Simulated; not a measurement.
# B (R-3m): B_i (6-fold void), q = −1

Aim: the structure, spin and electronic states of B_i (6-fold void) in B (R-3m) with charge −1. The model is a cell of 96 host atoms with 1 B put in.

Main program and level: unnamed code; plane-wave PAW DFT, PBEsol, HSE06 and PBE0; relaxation and single points of a defect supercell at fixed charge in a uniform background.

## (1) Set-up

The cell holds 97 atoms: 97 B. Cell: a = 10.057 Å, b = 10.057 Å, c = 10.057 Å, α = 58.0°, β = 58.0°, γ = 58.0°. It derives from B (space group R-3m). Nearest the centre at fractional (0.250, 0.250, 0.250): B97 at 0.00 Å, B7 at 2.12 Å, B9 at 2.12 Å, B10 at 2.12 Å, B12 at 2.12 Å, B11 at 2.12 Å, B8 at 2.12 Å, B15 at 2.58 Å. The cell carries charge −1.

Screening for the image-charge correction: ε∞ = (10.40, 10.40, 7.74), ε0 = (10.58, 10.58, 7.78), from a response run on this crystal (DFPT, PBEsol) at that run's own cell.

The cell's shortest repeat is 9.8 Å.

## (2) Relaxing the atoms, PBEsol

Each atom starts 0.05 Å or so off its site in a random direction: a symmetric start keeps its symmetry, and would miss off-centre moves and Jahn–Teller distortions. Forces are taken at one point at (¼, ¼, ¼). The cell holds 1 electron more than the neutral one, with a uniform background that keeps it neutral on the whole.

Input file qm1.relax/input.yaml:

```yaml
crystal:
  lattice:
    - [2.43814393, 1.40766305, 4.16643309]
    - [-2.43814393, 1.40766305, 4.16643309]
    - [0.0, -2.8153261, 4.16643309]
  atoms:
    - { symbol: B, position: [0.010617, 0.653823, 0.010617] }
    - { symbol: B, position: [0.010617, 0.010617, 0.653823] }
    - { symbol: B, position: [0.653823, 0.010617, 0.010617] }
    - { symbol: B, position: [0.346177, 0.989383, 0.989383] }
    - { symbol: B, position: [0.989383, 0.346177, 0.989383] }
    - { symbol: B, position: [0.989383, 0.989383, 0.346177] }
    - { symbol: B, position: [0.221588, 0.629808, 0.221588] }
    - { symbol: B, position: [0.221588, 0.221588, 0.629808] }
    - { symbol: B, position: [0.629808, 0.221588, 0.221588] }
    - { symbol: B, position: [0.370192, 0.778412, 0.778412] }
    - { symbol: B, position: [0.778412, 0.370192, 0.778412] }
    - { symbol: B, position: [0.778412, 0.778412, 0.370192] }
  supercell: [2, 2, 2]
  defects: [{ interstitial: { symbol: B, position: [0.25, 0.25, 0.25] } }]
total_charge: -1
basis:
  ecutwfc: 420
  xc_grid: 2
hamiltonian:
  xc: pbesol
  pseudopotentials: { kind: paw, paw: { folder: soft_1 }, xc_functional: pbe }
kpoints:
  mp_grid: { grid: [1, 1, 1], shift: [0.25, 0.25, 0.25] }
scf:
  occupations: { method: fixed }
  max_iter: 80
output:
  forces: true
  charged_corrections:
    epsilon: [10.4, 10.4, 7.74]
    static_epsilon: [10.58, 10.58, 7.78]
    defect_position: [0.25, 0.25, 0.25]
relax:
  f_tol: 0.02
  max_steps: 60
  random_displacement: { amplitude: 0.05, seed: 8758 }
checkpoint:
  write: "../qm1.relax.run"
  compress: false
  write_wavefunctions: true
  write_every: 100000
```

Run with:

```sh
dft run input.yaml --threads 8 --pin off --max-ram 18841MiB --backend cpu --events-out ev --progress --plain --runs-dir out
```

Numbers of over 12 decimals in the logs are rounded to 6 here.

Log:

```text
[... repeated set-up lines and file paths are left out, and long positions are rounded to six places ...]
Engine: dft, aarch64-unknown-linux-gnu
Pseudopotentials: kind: paw
Pseudopotential: B, paw, valence charge 3, recommended cutoff 420 eV (normal), soft_1/B.paw
Functional definition: PBEsol
  exchange = pbesol_x
  correlation = pbesol_c
Crystal: 97 atoms, lattice volume = 686.379 Å³
Basis set: ecut = 420 eV, 13449 PW (Γ), exchange–correlation on 144×144×144 points (8 copies of the dense FFT grid, shifted against one another)
Bands: 243, of which v1, the nominal top of the filled ones, is band 146 counted from 1 (145 counted from 0)
Symmetry: 1 space group operations
k-points: 1
Non-local potential: B, projectors of the file, l = 0: 2, l = 1: 2, l = 2: 1
PAW form: soft (Blöchl's): semilocal exchange-correlation on the pseudo side does not see the compensation charge
PAW frozen core: B, regenerated for the run's functional, and the local potential with it (the file was generated under x = pbe(κ = 0.804, μ = 0.219515), c = pbe(β = 0.066725))
PAW one-centre angular grid: B, 110 points (default); XC on 64 Gauss nodes
Initial density: superposition of atomic densities (chi_scale 0.1, normalization cell)
Initial wavefunctions: pseudopotential atomic-orbital guess
Functional: x = pbesol(κ = 0.804, μ = 0.123457), c = pbesol(β = 0.046)
SCF iter   1: F=—  HF=-14822.012170 eV  |F-HF|=—  |Δ(HF+E_count)|=         —  Δρ=9.48e-2  dr2=9.69e1  ethr=3.10e-3  ⟨swp⟩=5.0  Hψ=999  notcnv=0  defer=93
preconditioner: auto → Resta (q_TF=auto, 2.366 Å⁻¹)  ε∞=4.5  [insulator: Δε(μ)=0.073 eV  Ē_g=12.890 eV  n_scr=168 (ndim 8)  ℏωp=24.2 eV  f_vac=0.000  ε∞_Penn≈4.5]
SCF iter   2: F=—  HF=-14796.592462 eV  |F-HF|=—  |Δ(HF+E_count)|=    2.54e1  Δρ=4.86e-2  dr2=2.36e1  ethr=3.10e-3  ⟨swp⟩=3.0  Hψ=394  notcnv=0  defer=94
SCF iter   3: F=—  HF=-14789.777862 eV  |F-HF|=—  |Δ(HF+E_count)|=    6.81e0  Δρ=1.92e-2  dr2=1.23e1  ethr=3.10e-3  ⟨swp⟩=2.0  Hψ=389  notcnv=0  defer=92
SCF iter   4: F=—  HF=-14788.292874 eV  |F-HF|=—  |Δ(HF+E_count)|=    1.48e0  Δρ=6.10e-3  dr2=6.27e-1  ethr=3.10e-3  ⟨swp⟩=3.0  Hψ=501  notcnv=0  defer=92
SCF iter   5: F=—  HF=-14788.237712 eV  |F-HF|=—  |Δ(HF+E_count)|=   5.52e-2  Δρ=4.56e-3  dr2=3.91e-1  ethr=2.15e-4  ⟨swp⟩=2.0  Hψ=219  notcnv=0  defer=95
SCF iter   6: F=—  HF=-14788.221769 eV  |F-HF|=—  |Δ(HF+E_count)|=   1.59e-2  Δρ=2.93e-3  dr2=1.08e-1  ethr=1.34e-4  ⟨swp⟩=3.0  Hψ=257  notcnv=0  defer=95
SCF iter   7: F=—  HF=-14788.219438 eV  |F-HF|=—  |Δ(HF+E_count)|=   2.33e-3  Δρ=1.10e-3  dr2=2.00e-2  ethr=3.71e-5  ⟨swp⟩=1.0  Hψ=154  notcnv=0  defer=95
SCF iter   8: F=—  HF=-14788.219361 eV  |F-HF|=—  |Δ(HF+E_count)|=   7.67e-5  Δρ=5.06e-4  dr2=2.26e-3  ethr=6.83e-6  ⟨swp⟩=3.0  Hψ=261  notcnv=0  defer=95
SCF iter   9: F=—  HF=-14788.219986 eV  |F-HF|=—  |Δ(HF+E_count)|=   6.25e-4  Δρ=1.90e-4  dr2=1.10e-3  ethr=7.75e-7  ⟨swp⟩=2.0  Hψ=334  notcnv=0  defer=89
SCF iter  10: F=—  HF=-14788.219924 eV  |F-HF|=—  |Δ(HF+E_count)|=   6.23e-5  Δρ=6.02e-5  dr2=6.02e-5  ethr=3.77e-7  ⟨swp⟩=2.0  Hψ=207  notcnv=0  defer=89
SCF iter  11: F=-14788.219931 eV  HF=-14788.219932 eV  |F-HF|=1.89e-6  |Δ(HF+E_count)|=   8.79e-6  Δρ=2.76e-5  dr2=7.41e-6  ethr=3.42e-9  ⟨swp⟩=3.0  Hψ=785  notcnv=0
SCF 1 converged in 11 iterations: F = -14788.219931 eV  dr2 = 7.41e-6
  greatest PAW one-centre occupation: 0.581 electrons in one spin orbital (limit 2), on the B atom at site 96 (counted from 0), in its partial waves of l = 0
relax step   1: F+E_penalty+E_count = -14788.21993055 eV  Δ(F+E_penalty+E_count) = +0.000e0 eV  max|allowed force component| = 2.397e0 eV/Å  Δτ_max = 0.0000 Å  (11 SCF iters, dr2 threshold 1.00e-5 eV, accepted)
[... the SCF cycles and remarks between the steps are left out from here to the last step ...]
relax step   2: F+E_penalty+E_count = -14790.43733558 eV  Δ(F+E_penalty+E_count) = -2.217e0 eV  max|allowed force component| = 1.432e0 eV/Å  Δτ_max = 0.0610 Å  (6 SCF iters, dr2 threshold 1.00e-4 eV, accepted)
relax step   3: F+E_penalty+E_count = -14792.10514232 eV  Δ(F+E_penalty+E_count) = -1.668e0 eV  max|allowed force component| = 2.963e0 eV/Å  Δτ_max = 0.1938 Å  (6 SCF iters, dr2 threshold 1.00e-4 eV, accepted)
relax step   4: F+E_penalty+E_count = -14792.76921338 eV  Δ(F+E_penalty+E_count) = -6.641e-1 eV  max|allowed force component| = 2.248e0 eV/Å  Δτ_max = 0.2000 Å  (5 SCF iters, dr2 threshold 1.00e-4 eV, accepted)
relax step   5: F+E_penalty+E_count = -14793.24156586 eV  Δ(F+E_penalty+E_count) = -4.724e-1 eV  max|allowed force component| = 8.941e-1 eV/Å  Δτ_max = 0.1982 Å  (5 SCF iters, dr2 threshold 1.00e-4 eV, accepted)
relax step   6: F+E_penalty+E_count = -14793.38258957 eV  Δ(F+E_penalty+E_count) = -1.410e-1 eV  max|allowed force component| = 8.159e-1 eV/Å  Δτ_max = 0.2000 Å  (6 SCF iters, dr2 threshold 1.00e-4 eV, accepted)
relax step   7: F+E_penalty+E_count = -14793.55882533 eV  Δ(F+E_penalty+E_count) = -1.762e-1 eV  max|allowed force component| = 2.968e-1 eV/Å  Δτ_max = 0.0762 Å  (5 SCF iters, dr2 threshold 1.00e-4 eV, accepted)
relax step   8: F+E_penalty+E_count = -14793.57296160 eV  Δ(F+E_penalty+E_count) = -1.414e-2 eV  max|allowed force component| = 2.162e-1 eV/Å  Δτ_max = 0.0195 Å  (4 SCF iters, dr2 threshold 1.17e-5 eV, accepted)
relax step   9: F+E_penalty+E_count = -14793.57784443 eV  Δ(F+E_penalty+E_count) = -4.883e-3 eV  max|allowed force component| = 5.080e-2 eV/Å  Δτ_max = 0.0151 Å  (5 SCF iters, dr2 threshold 6.18e-6 eV, accepted)
SCF iter   1: F=—  HF=-14793.578905 eV  |F-HF|=—  |Δ(HF+E_count)|=         —  Δρ=3.64e-4  dr2=8.95e-4  ethr=3.51e-6  ⟨swp⟩=4.0  Hψ=453  notcnv=0  defer=95
SCF iter   2: F=—  HF=-14793.578679 eV  |F-HF|=—  |Δ(HF+E_count)|=   2.26e-4  Δρ=1.77e-4  dr2=1.69e-4  ethr=3.07e-7  ⟨swp⟩=1.0  Hψ=251  notcnv=0  defer=89
SCF iter   3: F=—  HF=-14793.578635 eV  |F-HF|=—  |Δ(HF+E_count)|=   4.42e-5  Δρ=2.48e-5  dr2=4.36e-6  ethr=5.79e-8  ⟨swp⟩=2.0  Hψ=292  notcnv=0  defer=89
SCF iter   4: F=—  HF=-14793.578814 eV  |F-HF|=—  |Δ(HF+E_count)|=   1.79e-4  Δρ=6.28e-6  dr2=7.72e-7  ethr=1.49e-9  ⟨swp⟩=2.0  Hψ=272  notcnv=0  defer=89
SCF iter   5: F=-14793.578814 eV  HF=-14793.578814 eV  |F-HF|=3.59e-8  |Δ(HF+E_count)|=   8.24e-8  Δρ=2.51e-6  dr2=6.66e-8  ethr=3.42e-11  ⟨swp⟩=3.0  Hψ=785  notcnv=0
SCF 10 converged in 5 iterations: F = -14793.578814 eV  dr2 = 6.66e-8
relax step  10: F+E_penalty+E_count = -14793.57881392 eV  Δ(F+E_penalty+E_count) = -9.695e-4 eV  max|allowed force component| = 1.303e-2 eV/Å  Δτ_max = 0.0046 Å  (5 SCF iters, accepted)
NSCF: frozen V_eff on 1 k-points
the band table was solved once a step of the walk had ended and its energy, with any forces and stress, was formed, with the checks that follow a solve (1303 applications of the Hamiltonian). They found nothing against the state; [...]
SCF converged after 5 iterations
Free energy (F): -14793.578814 eV
Harris-Foulkes:  -14793.578814 eV  (|F-HF|=3.59e-8)
Internal energy: -14793.578814 eV  (E = F + TS)
E sigma→0 (E₀):  -14793.578814 eV
Fermi energy:    9.881333 eV
--- Per-component energies (eV) ---
  E_band       = 811.011936
  E_kinetic    = 4923.353630
  E_local      = -2558.630892  (includes V_loc(G=0)·N_el)
  E_nonlocal   = 765.555621
  E_hartree    = 863.981227
  E_xc         = -3207.031258
  E_vxc        = -3791.279379  (∫ρ·V_xc dr)
  E_paw        = -7281.477802  (= ΣΔE_a)
  E_vpaw       = -255.949438  (= ΣTr[D̂ρ^β])
  E_aug_tail   = 0.000661  (compensation charges beyond the density's cutoff)
  E_ewald      = -8300.756959
  E_core_change = 1.426958  (= ΣΔE_core)
  E_smearing   = -0.000000  (= −TS)
  E_closure    = -0.000000  (closes the sum)
  E_deformation_potential = -19.200837  (in the stress; not in F)
  Σ components = -14793.578814   (vs F -14793.578814, Δ=0.00e0)
--- Forces (eV/Å), atoms counted from 1 ---
  atom   1  B      0.00070763     0.00315098     0.00072039
  atom   2  B      0.00228743    -0.00000866    -0.00430617
  [... 4 atoms left out ...]
  atom   7  B      0.00322446     0.00302052     0.00239505
  atom   8  B     -0.00330324    -0.00605813     0.00395378
  atom   9  B     -0.00171123     0.00042862    -0.00037021
  atom  10  B      0.00976642     0.00343835    -0.00095232
  atom  11  B     -0.01146905    -0.00381204     0.00007569
  atom  12  B      0.00708444    -0.01303328    -0.01182249
  [... 2 atoms left out ...]
  atom  15  B      0.00299913    -0.00764046    -0.00038216
  [... 11 atoms left out ...]
  atom  27  B     -0.00254255     0.00198238     0.00557896
  [... 22 atoms left out ...]
  atom  50  B     -0.00478516    -0.00052240    -0.00673570
  [... 46 atoms left out ...]
  atom  97  B      0.00018050    -0.00651462     0.01263545
  max |Σ_I F_I| component: 1.38e-4 eV/Å
--- Charged-cell corrections in eV (Makov–Payne, q = -1.000 e, ε = [10.580, 10.580, 7.780]) ---
  F (periodic)     = -14793.578814  (uncorrected; the corrections below are reported, never added to it)
  E_corr1          = +0.245165  (monopole, q²α_M/2ε̄L, of the cell on which ε is isotropic)
  F Makov-Payne    = -14793.333649  (F + E_corr1; no measured alignment; for a localised charge, not one spread in a band: unchecked)
  no potential alignment in this run, which stands beside a crystal: run the host's input off dft write-host-input, and read the two finished runs by dft place-levels (neither reads a slab, a wire or a sheet, whose cell leaves a vacuum)
--- Band table (eV) ---
  k-point 0: bands = ["-6.9822", "-6.5779", "-6.1412", "-6.1206", [... 235 left out ...] "18.9432", "18.9894", "19.0063", "19.0092"]
--- Relaxed structure (10 steps of the walk, 10 accepted, 0 SCFs on fresh bases) ---
  F+E_penalty+E_count = -14793.57881392 eV   max|allowed force component| = 1.303e-2 eV/Å
  atoms:
    - { symbol: B, position: [0.000925, 0.327711, 0.007157] }
    - { symbol: B, position: [0.000857, 0.006755, 0.328116] }
    [... 4 atoms left out ...]
    - { symbol: B, position: [0.102783, 0.312645, 0.118457] }
    - { symbol: B, position: [0.103760, 0.117218, 0.313183] }
    - { symbol: B, position: [0.317945, 0.111894, 0.113454] }
    - { symbol: B, position: [0.148498, 0.397952, 0.395619] }
    - { symbol: B, position: [0.421711, 0.178323, 0.366071] }
    - { symbol: B, position: [0.425917, 0.366450, 0.178581] }
    [... 2 atoms left out ...]
    - { symbol: B, position: [0.329095, 0.018582, 0.489190] }
    [... 11 atoms left out ...]
    - { symbol: B, position: [0.329403, 0.485576, 0.022822] }
    [... 22 atoms left out ...]
    - { symbol: B, position: [0.525020, -0.008856, 0.323147] }
    [... 46 atoms left out ...]
    - { symbol: B, position: [0.275596, 0.287779, 0.275529] }
```

Elapsed: 30 s, on 8 threads of Arm Neoverse V2, shared host; peak memory 1.3 GiB; 3.6 min of CPU time.

Relaxation path:

```
step  energy less that of the first step (eV)  largest force component (eV/Å)
   1                                   0.0000                          2.3966
   2                                  -2.2174                          1.4324
   3                                  -3.8852                          2.9630
   4                                  -4.5493                          2.2478
   5                                  -5.0216                          0.8941
   6                                  -5.1627                          0.8159
   7                                  -5.3389                          0.2968
   8                                  -5.3530                          0.2162
   9                                  -5.3579                          0.0508
  10                                  -5.3589                          0.0130
```

The atoms that moved most (Å, from the sites as typed, ahead of the random displacement, the mean shift of all atoms taken out):

```
atom      dx      dy      dz  length
 B97  -0.059   0.037   0.740   0.744
 B12   0.290   0.078   0.062   0.307
 B10  -0.221  -0.112  -0.179   0.306
 B11   0.192   0.205   0.021   0.282
 B55   0.134   0.190   0.012   0.233
 B26  -0.192  -0.077  -0.063   0.217
 B56   0.214   0.014   0.004   0.215
 B13  -0.157  -0.117  -0.062   0.205
```

The largest force component ends at 0.0130 eV/Å, within the tolerance of 0.02 eV/Å. The energy fell by 5.36 eV, counted from the randomly displaced start.

Neighbours of B97 at the end:

```
atom  distance (Å)
 B10         1.613
 B12         1.658
 B11         1.686
 B27         2.244
 B15         2.399
 B49         2.622
 B26         2.624
 B13         2.654
 B50         2.693
```

Among the atoms that came to bonding distance: B10–B97 1.61 Å (from 2.12); B11–B97 1.69 Å (from 2.12); B12–B97 1.66 Å (from 2.12).

[end of part 1 of 2]

[Logs are printed without paths, hosts, clocks, repeated set-up lines and the standing remarks that a program may print on its own settings, such as how far it seeks lower states.]

[Hosts, paths, dates, database ids (printed as entryN), source tags and the programs' standing remarks are cut or masked in the printed files.]

[A defect's name tells the site on which it was built; relaxed atoms can leave that site.]

[For some hosts the program warned that the k-mesh of the response run may be too coarse for force constants and the static dielectric constant; such warnings are not shown here.]
